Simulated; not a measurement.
## Re: convergence and level of theory in optics

Settings are changed, step by step, from a base run on Re.

Method: DFT, PBE, plane-wave PAW, default files, scalar-relativistic, independent-particle optical response without local fields.

### Step 1. The starting structure

It takes space group P6_3/mmc (No. 194, hexagonal). The conventional cell has a = 2.761 Å, b = 2.761 Å, c = 4.458 Å, α = 90.00°, β = 90.00°, γ = 120.00°. Re has 12 Re at 2.74 to 2.76 Å nearest.

### Step 2. Spectrum

The spectrum is a sum over vertical transitions between filled and empty bands at the fixed density, so many empty bands are needed.

input.yaml

```yaml
crystal:
  lattice:
    - [2.7608, 0.0, 0.0]
    - [-1.3804, 2.3909229348, 0.0]
    - [0.0, 0.0, 4.4582]
  atoms:
    - { symbol: Re, position: [0.6666666667, 0.3333333333, 0.75] }
    - { symbol: Re, position: [0.3333333333, 0.6666666667, 0.25] }
kpoints:
  mp_grid: { grid: [12, 12, 7] }
scf:
  occupations: { method: fermi_dirac, width: 0.05 }
hamiltonian:
  xc: pbe
  pseudopotentials: { kind: paw }
output:
  optics:
    e_range: [0, 20]
    de: 0.05
    sigma: 0.1
    drude_damping: 0.03
    nscf_kmesh: { grid: [15, 15, 8] }
    bands: { spectra_wanted_up_to: 20 }
```

The run is started by

```
dft run input.yaml --threads 4 --pin off --max-ram 8192MiB --backend cpu --events-out ev --progress --plain --runs-dir out
```

Numbers of over 12 decimals in the logs are rounded to 6 here.

The program printed:

```text
[...]
Crystal: 2 atoms, lattice volume = 29.428 Å³
Basis set: ecut = 420 eV, 573 PW (Γ)
Bands: 19, of which v1, the nominal top of the filled ones, is band 15 counted from 1 (14 counted from 0)
[...]
Space group: P63/mmc (ITA 194), of the structure as read, at distance tolerance 3.1e-5 Å
k-points: 76 of 1008
[...]
SCF 1 converged in 8 iterations: F = -21736.152307 eV  dr2 = 2.36e-13
[...]
SCF converged after 8 iterations
Free energy (F): -21736.152307 eV
[...]
Fermi energy:    23.985871 eV
[...]
(head of the table of spectra)
# intraband_term = drude
# n_periodic_directions = 3
# eps1_interband_at_0(xx yy zz xy xz yz) = 239.155508 239.155508 160.100174 -0.000000 -0.000000 0.000000
# eps1_interband_at_0_completed(xx yy zz) = 239.224745 239.224745 160.168284
# k_sum = mesh_cells
# eps2_relative_error = 0.0011
# drude_weight_relative_error = 0.0039
# eps1_interband_at_0_relative_error = 0.0057
# f_sum_interband_n_eff(xx yy zz) = 24.792961 24.792961 24.215643
# f_sum_interband_n_eff_momentum_only(xx yy zz) = 19.122842 19.122842 18.658279
# fermi_ev = 23.981490
# fermi_mp_grid = 15 15 8
# fermi_mp_shift = 0 0 0
# occupation_method = fermi_dirac
# smearing_width_ev = 5e-2
# drude_damping_ev = 3e-2
# drude_plasma_energy_squared_ev2(xx yy zz xy xz yz) = 48.979526 48.979526 76.685663 0.000000 0.000000 -0.000000
# drude_plasma_energy_ev(xx yy zz) = 6.998537 6.998537 8.757035
# f_sum_intraband_n_eff(xx yy zz) = 1.045346 1.045346 1.636664
# f_sum_n_eff(xx yy zz) = 25.838307 25.838307 25.852307 of n_electrons = 30.000000
```

The job ended after 70 s (4 threads of Intel Xeon Platinum 8488C (Sapphire Rapids), shared host; peak memory 1.2 GiB).

Numbers from this step:

| Item | Value |
| --- | --- |
| main peak of the optical conductivity above 1 eV, first axis | 4.443 eV |
| Drude plasma energy, first axis | 6.999 eV |
| bands summed | 36 |
| spectra valid up to | 31.94 eV |
| program's estimate of the k-sum error in Im epsilon | 0.11 % |
| electrons in the f-sum | 25.84 |

The Im ε has structure finer than the step of the table below, so its rows give means over 1 eV, whole bins alone (the curve runs from 0.3 to 20 eV). Peaks (eV: height): E ∥ x or y 2.6: 36.4, 3.1: 32.9, 4.4: 33.7; E ∥ z 3.1: 25.9, 5.3: 23.7.

The Im ε by photon energy; means over each step:

| photon energy (eV) | E ∥ x or y | E ∥ z |
| --- | --- | --- |
| 1 | 39.8 | 39.5 |
| 2 | 25.3 | 24.9 |
| 3 | 29.5 | 20.8 |
| 4 | 26.8 | 18.7 |
| 5 | 19.5 | 20.6 |
| 6 | 10.4 | 11.1 |
| 7 | 6.38 | 6.21 |
| 8 | 3.51 | 3.67 |
| 9 | 3.01 | 4.18 |
| 10 | 3.50 | 4.63 |
| 11 | 4.31 | 3.80 |
| 12 | 3.30 | 3.38 |
| 13 | 2.84 | 3.04 |
| 14 | 2.42 | 3.43 |
| 15 | 3.72 | 4.13 |
| 16 | 4.70 | 3.95 |
| 17 | 4.29 | 3.63 |
| 18 | 2.82 | 2.95 |
| 19 | 1.88 | 1.70 |

### Step 3. Functional LDA

Another local or semilocal functional on the same cell shows how much of the result is the choice of functional.

This step: DFT, LDA, plane-wave PAW, default files, scalar-relativistic, independent-particle optical response without local fields.

input.yaml, as its differences from that of step 2:

```diff
@@ -13,3 +13,3 @@
 hamiltonian:
-  xc: pbe
+  xc: lda
   pseudopotentials: { kind: paw }
```

The program printed:

```text
[...]
Crystal: 2 atoms, lattice volume = 29.428 Å³
Basis set: ecut = 420 eV, 573 PW (Γ)
Bands: 19, of which v1, the nominal top of the filled ones, is band 15 counted from 1 (14 counted from 0)
[...]
k-points: 76 of 1008
[...]
SCF 1 converged in 7 iterations: F = -21215.283158 eV  dr2 = 2.66e-12
[...]
SCF converged after 7 iterations
Free energy (F): -21215.283158 eV
[...]
Fermi energy:    23.623858 eV
[...]
(head of the table of spectra)
# intraband_term = drude
# n_periodic_directions = 3
[...]
# eps1_interband_at_0_completed(xx yy zz) = 238.896281 238.896281 158.774453
# k_sum = mesh_cells
# eps2_relative_error = 0.0011
# drude_weight_relative_error = 0.0055
# eps1_interband_at_0_relative_error = 0.0055
# f_sum_interband_n_eff(xx yy zz) = 24.760477 24.760477 24.180291
# f_sum_interband_n_eff_momentum_only(xx yy zz) = 19.117298 19.117298 18.648233
# fermi_ev = 23.618195
# fermi_mp_grid = 15 15 8
# fermi_mp_shift = 0 0 0
# occupation_method = fermi_dirac
# smearing_width_ev = 5e-2
# drude_damping_ev = 3e-2
[...]
# drude_plasma_energy_ev(xx yy zz) = 7.108678 7.108678 8.851484
# f_sum_intraband_n_eff(xx yy zz) = 1.078508 1.078508 1.672159
# f_sum_n_eff(xx yy zz) = 25.838985 25.838985 25.852450 of n_electrons = 30.000000
```

Wall time 69 s (4 threads); peak memory 1.2 GiB; 4.5 min of CPU time.

Read-outs, printed or worked out from the files:

- main peak of the optical conductivity above 1 eV, first axis: 4.423 eV
- Drude plasma energy, first axis: 7.109 eV
- spectra valid up to: 32.02 eV

The Im ε, E ∥ x or y has structure finer than the step of the table below, so its rows give means over 0.5 eV, whole bins alone (the curve runs from 0.3 to 20 eV). Peaks (eV: height): base run 2.60: 36.4, 3.10: 32.9, 4.40: 33.7; functional LDA 2.60: 36.8, 3.10: 32.7, 4.40: 33.9.

The runs together, line E ∥ x or y. Im ε, E ∥ x or y against photon energy; means over each step:

| photon energy (eV) | base run | functional LDA |
| --- | --- | --- |
| 1.0 | 33.7 | 34.9 |
| 1.5 | 23.9 | 24.3 |
| 2.0 | 24.3 | 24.7 |
| 2.5 | 31.8 | 32.2 |
| 3.0 | 29.3 | 29.5 |
| 3.5 | 23.5 | 23.6 |
| 4.0 | 26.2 | 27.0 |
| 4.5 | 30.5 | 30.2 |
| 5.0 | 18.1 | 17.6 |
| 5.5 | 12.8 | 12.5 |
| 6.0 | 10.2 | 10.1 |
| 6.5 | 8.72 | 8.56 |
| 7.0 | 6.25 | 6.11 |
| 7.5 | 4.39 | 4.31 |
| 8.0 | 3.39 | 3.40 |
| 8.5 | 3.20 | 3.30 |
| 9.0 | 3.14 | 3.14 |
| 9.5 | 2.44 | 2.50 |
| 10.0 | 3.42 | 3.63 |
| 10.5 | 4.92 | 4.93 |
| 11.0 | 4.31 | 4.17 |
| 11.5 | 3.51 | 3.48 |
| 12.0 | 3.40 | 3.30 |
| 12.5 | 2.90 | 2.89 |
| 13.0 | 2.82 | 2.78 |
| 13.5 | 2.66 | 2.54 |
| 14.0 | 2.33 | 2.29 |
| 14.5 | 2.71 | 2.36 |
| 15.0 | 3.57 | 3.16 |
| 15.5 | 4.72 | 4.49 |
| 16.0 | 4.72 | 4.55 |
| 16.5 | 4.78 | 4.71 |
| 17.0 | 4.43 | 4.59 |
| 17.5 | 3.36 | 3.49 |
| 18.0 | 2.88 | 3.00 |
| 18.5 | 2.27 | 2.32 |
| 19.0 | 1.94 | 2.02 |
| 19.5 | 1.27 | 1.35 |

The conductivity's main peak above 1 eV goes from 4.44 to 4.42 eV and the Drude plasma energy along the first axis goes from 7.00 to 7.11 eV, at about the same cost.

### Step 4. Functional r2SCAN

Against step 2, at the same geometry, the functional and the cutoff change.

One rung up from the GGA: a meta-GGA.

This step: DFT, r2SCAN, plane-wave PAW, default files, scalar-relativistic, independent-particle optical response without local fields.

input.yaml, as its differences from that of step 3:

```diff
@@ -13,3 +13,3 @@
 hamiltonian:
-  xc: lda
+  xc: r2scan
   pseudopotentials: { kind: paw }
```

Total energies of two functionals don't compare. The cutoff isn't typed and follows the default for these files.

The program printed:

```text
[...]
Crystal: 2 atoms, lattice volume = 29.428 Å³
Basis set: ecut = 500 eV, 725 PW (Γ), exchange–correlation on 96×96×144 points (64 copies of the dense FFT grid, shifted against one another)
Bands: 19, of which v1, the nominal top of the filled ones, is band 15 counted from 1 (14 counted from 0)
[...]
k-points: 76 of 1008
[...]
SCF 1 converged in 8 iterations: F = -21761.633151 eV  dr2 = 3.05e-12
[...]
SCF converged after 8 iterations
Free energy (F): -21761.633151 eV
[...]
Fermi energy:    23.790710 eV
[...]
(head of the table of spectra)
# intraband_term = drude
# n_periodic_directions = 3
[...]
# eps1_interband_at_0_completed(xx yy zz) = 232.360565 232.360565 156.833011
# k_sum = mesh_cells
# eps2_relative_error = 0.0013
# drude_weight_relative_error = 0.0030
# eps1_interband_at_0_relative_error = 0.0077
# f_sum_interband_n_eff(xx yy zz) = 25.830254 25.830254 25.221146
# f_sum_interband_n_eff_momentum_only(xx yy zz) = 18.383647 18.383647 17.932816
# fermi_ev = 23.787911
# fermi_mp_grid = 15 15 8
# fermi_mp_shift = 0 0 0
# occupation_method = fermi_dirac
# smearing_width_ev = 5e-2
# drude_damping_ev = 3e-2
[...]
# drude_plasma_energy_ev(xx yy zz) = 6.992937 6.992937 8.834520
# f_sum_intraband_n_eff(xx yy zz) = 1.043674 1.043674 1.665756
# f_sum_n_eff(xx yy zz) = 26.873928 26.873928 26.886902 of n_electrons = 30.000000
```

Run time: 76 s. Hardware: 4 threads; peak memory 1.3 GiB; 5 min of CPU time.

Read-outs, printed or worked out from the files:

| Property | Result |
| --- | --- |
| main peak of the optical conductivity above 1 eV, first axis | 4.640 eV |
| Drude plasma energy, first axis | 6.993 eV |
| spectra valid up to | 33.34 eV |
| program's estimate of the k-sum error in Im epsilon | 0.13 % |
| electrons in the f-sum | 26.87 |

The Im ε, E ∥ x or y has structure finer than the step of the table below, so its rows give means over 0.5 eV, whole bins alone (the curve runs from 0.3 to 20 eV). Peaks (eV: height): base run 2.60: 36.4, 3.10: 32.9, 4.40: 33.7; functional r2SCAN 2.75: 34.5, 3.25: 31.7, 4.60: 32.5.

The runs together, line E ∥ x or y. Im ε, E ∥ x or y against photon energy; means over each step:

| photon energy (eV) | base run | functional r2SCAN |
| --- | --- | --- |
| 1.0 | 33.7 | 32.4 |
| 1.5 | 23.9 | 22.6 |
| 2.0 | 24.3 | 22.4 |
| 2.5 | 31.8 | 28.3 |
| 3.0 | 29.3 | 28.2 |
| 3.5 | 23.5 | 25.1 |
| 4.0 | 26.2 | 21.9 |
| 4.5 | 30.5 | 30.3 |
| 5.0 | 18.1 | 22.4 |
| 5.5 | 12.8 | 14.2 |
| 6.0 | 10.2 | 11.0 |
| 6.5 | 8.72 | 9.21 |
| 7.0 | 6.25 | 7.63 |
| 7.5 | 4.39 | 5.19 |
| 8.0 | 3.39 | 3.87 |
| 8.5 | 3.20 | 3.04 |
| 9.0 | 3.14 | 2.90 |
| 9.5 | 2.44 | 2.89 |
| 10.0 | 3.42 | 2.26 |
| 10.5 | 4.92 | 2.97 |
| 11.0 | 4.31 | 4.53 |
| 11.5 | 3.51 | 4.36 |
| 12.0 | 3.40 | 3.38 |
| 12.5 | 2.90 | 3.30 |
| 13.0 | 2.82 | 2.84 |
| 13.5 | 2.66 | 2.75 |
| 14.0 | 2.33 | 2.74 |
| 14.5 | 2.71 | 2.31 |
| 15.0 | 3.57 | 2.64 |
| 15.5 | 4.72 | 3.36 |
| 16.0 | 4.72 | 4.60 |
| 16.5 | 4.78 | 4.55 |
| 17.0 | 4.43 | 4.72 |
| 17.5 | 3.36 | 4.64 |
| 18.0 | 2.88 | 3.65 |
| 18.5 | 2.27 | 3.06 |
| 19.0 | 1.94 | 2.43 |
| 19.5 | 1.27 | 2.15 |

The conductivity's main peak above 1 eV goes from 4.44 to 4.64 eV and the Drude plasma energy along the first axis hardly moves (6.999 to 6.993 eV), at about the same cost.

### Step 5. Spin-orbit coupling

Spin-orbit coupling splits p, d and f bands, most on heavy atoms, and doubles the states to solve for.

This step: DFT, PBE, plane-wave PAW, default files, with spin-orbit coupling, independent-particle optical response without local fields.

input.yaml, as its differences from that of step 4:

```diff
@@ -13,4 +13,7 @@
 hamiltonian:
-  xc: r2scan
-  pseudopotentials: { kind: paw }
+  xc: pbe
+  pseudopotentials: { kind: paw_fr }
+magnetization:
+  noncollinear: true
+  spin_orbit: true
 output:
```

The program printed:

```text
[...]
Crystal: 2 atoms, lattice volume = 29.428 Å³
Basis set: ecut = 420 eV, 573 PW (Γ)
Bands: 38, of which v1, the nominal top of the filled ones, is band 30 counted from 1 (29 counted from 0)
[...]
k-points: 76 of 1008
[...]
SCF 1 converged in 8 iterations: F = -21789.992244 eV  dr2 = 7.11e-12
[...]
SCF converged after 8 iterations
Magnetization: |M| = 0.0000 μB,  M = (+0.0000, +0.0000, +0.0000) μB
[...]
Free energy (F): -21789.992244 eV
[...]
Fermi energy:    24.023741 eV
[...]
(head of the table of spectra)
# intraband_term = drude
# n_periodic_directions = 3
[...]
# eps1_interband_at_0_completed(xx yy zz) = 144.154480 144.154480 436.362849
# k_sum = mesh_cells
# eps2_relative_error = 0.0009
# drude_weight_relative_error = 0.0066
# eps1_interband_at_0_relative_error = 0.0037
# f_sum_interband_n_eff(xx yy zz) = 25.047737 25.047737 24.876659
# f_sum_interband_n_eff_momentum_only(xx yy zz) = 19.388797 19.388797 19.313715
# fermi_ev = 24.025971
# fermi_mp_grid = 15 15 8
# fermi_mp_shift = 0 0 0
# occupation_method = fermi_dirac
# smearing_width_ev = 5e-2
# drude_damping_ev = 3e-2
[...]
# drude_plasma_energy_ev(xx yy zz) = 6.083628 6.083628 6.778648
# f_sum_intraband_n_eff(xx yy zz) = 0.789898 0.789898 0.980690
# f_sum_n_eff(xx yy zz) = 25.837635 25.837635 25.857349 of n_electrons = 30.000000
```

Run time: 9.6 min. Hardware: 4 threads; peak memory 2.5 GiB.

This step gave:

- main peak of the optical conductivity above 1 eV, first axis: 4.558 eV
- Drude plasma energy, first axis: 6.084 eV
- bands summed: 72
- spectra valid up to: 31.77 eV
- program's estimate of the k-sum error in Im epsilon: 0.09 %
- electrons in the f-sum: 25.84

The Im ε, E ∥ x or y has structure finer than the step of the table below, so its rows give means over 0.5 eV, whole bins alone (the curve runs from 0.3 to 20 eV). Peaks (eV: height): base run 2.60: 36.4, 3.10: 32.9, 4.40: 33.7; spin-orbit coupling 2.60: 36.8, 3.10: 31.8, 4.50: 30.4.

The runs together, line E ∥ x or y. Table of Im ε, E ∥ x or y by photon energy; means over each step:

| photon energy (eV) | base run | spin-orbit coupling |
| --- | --- | --- |
| 1.0 | 33.7 | 39.6 |
| 1.5 | 23.9 | 25.4 |
| 2.0 | 24.3 | 23.4 |
| 2.5 | 31.8 | 32.0 |
| 3.0 | 29.3 | 28.7 |
| 3.5 | 23.5 | 23.6 |
| 4.0 | 26.2 | 23.4 |
| 4.5 | 30.5 | 29.1 |
| 5.0 | 18.1 | 20.1 |
| 5.5 | 12.8 | 13.9 |
| 6.0 | 10.2 | 10.9 |
| 6.5 | 8.72 | 9.21 |
| 7.0 | 6.25 | 6.65 |
| 7.5 | 4.39 | 4.67 |
| 8.0 | 3.39 | 3.51 |
| 8.5 | 3.20 | 3.15 |
| 9.0 | 3.14 | 3.25 |
| 9.5 | 2.44 | 2.58 |
| 10.0 | 3.42 | 3.41 |
| 10.5 | 4.92 | 4.70 |
| 11.0 | 4.31 | 4.31 |
| 11.5 | 3.51 | 3.80 |
| 12.0 | 3.40 | 3.52 |
| 12.5 | 2.90 | 2.88 |
| 13.0 | 2.82 | 2.84 |
| 13.5 | 2.66 | 2.77 |
| 14.0 | 2.33 | 2.40 |
| 14.5 | 2.71 | 2.99 |
| 15.0 | 3.57 | 3.64 |
| 15.5 | 4.72 | 4.40 |
| 16.0 | 4.72 | 4.65 |
| 16.5 | 4.78 | 4.75 |
| 17.0 | 4.43 | 3.98 |
| 17.5 | 3.36 | 3.31 |
| 18.0 | 2.88 | 2.80 |
| 18.5 | 2.27 | 2.28 |
| 19.0 | 1.94 | 1.93 |
| 19.5 | 1.27 | 1.34 |

The conductivity's main peak above 1 eV goes from 4.44 to 4.56 eV and the Drude plasma energy along the first axis goes from 7.00 to 6.08 eV, at 8.3 times the base run's time.

### Step 6. Runs side by side

Times are for 4 threads of Intel Xeon Platinum 8488C (Sapphire Rapids), shared host. Results by setting:

| no. | run | Drude plasma energy, first axis (eV) | main peak of the optical conductivity above 1 eV, first axis (eV) | time | memory (GiB) |
| --- | --- | --- | --- | --- | --- |
| 1 | spectrum | 6.999 | 4.443 | 70 s | 1.2 |
| 2 | functional LDA | 7.109 | 4.423 | 69 s | 1.2 |
| 3 | functional r2SCAN | 6.993 | 4.640 | 76 s | 1.3 |
| 4 | spin-orbit coupling | 6.084 | 4.558 | 9.6 min | 2.5 |

### Step 7. Summary of results

```json
{
 "main peak of the optical conductivity above 1 eV, first axis": "4.44 eV",
 "Drude plasma energy, first axis": "7.00 eV"
}
```

What this shows: The Drude plasma energy along the first axis moves most in “spin-orbit coupling” (-13 %) and “functional LDA” (+2 %). It changes by under 1 % in “functional r2SCAN”. Along x the bare Drude plasma energy is 7.0 eV; Re ε first rises through zero at 1.57 eV, far lower, because interband transitions screen the carriers. Im ε is 23 there, so the loss peak at that energy is weak. Across the runs of step 6 the Drude plasma energy, first axis runs from 6.08 eV (spin-orbit coupling) to 7.11 eV (functional LDA), while the wall time spans a factor of 8.3. In the base run ε includes the program's bounded estimate of what the bands above those summed add. The carriers' damping of 0.03 eV is typed, not computed; at 0.8 eV the carriers give 7 % of Im ε along the first axis; the rest comes from the sum over bands, which at low energy also holds close bands and the noise of the mesh. Spin-orbit coupling is left out of the base run although heavy atoms are present. The Fermi-Dirac width of 0.05 eV acts as an electron temperature of 580 K in the carriers' term.

[Logs are printed without paths, hosts, clocks, repeated set-up lines and the standing remarks that a program may print on its own settings, such as how far it seeks lower states.]

[Hosts, paths, dates, database ids (printed as entryN), source tags and the programs' standing remarks are cut or masked in the printed files.]
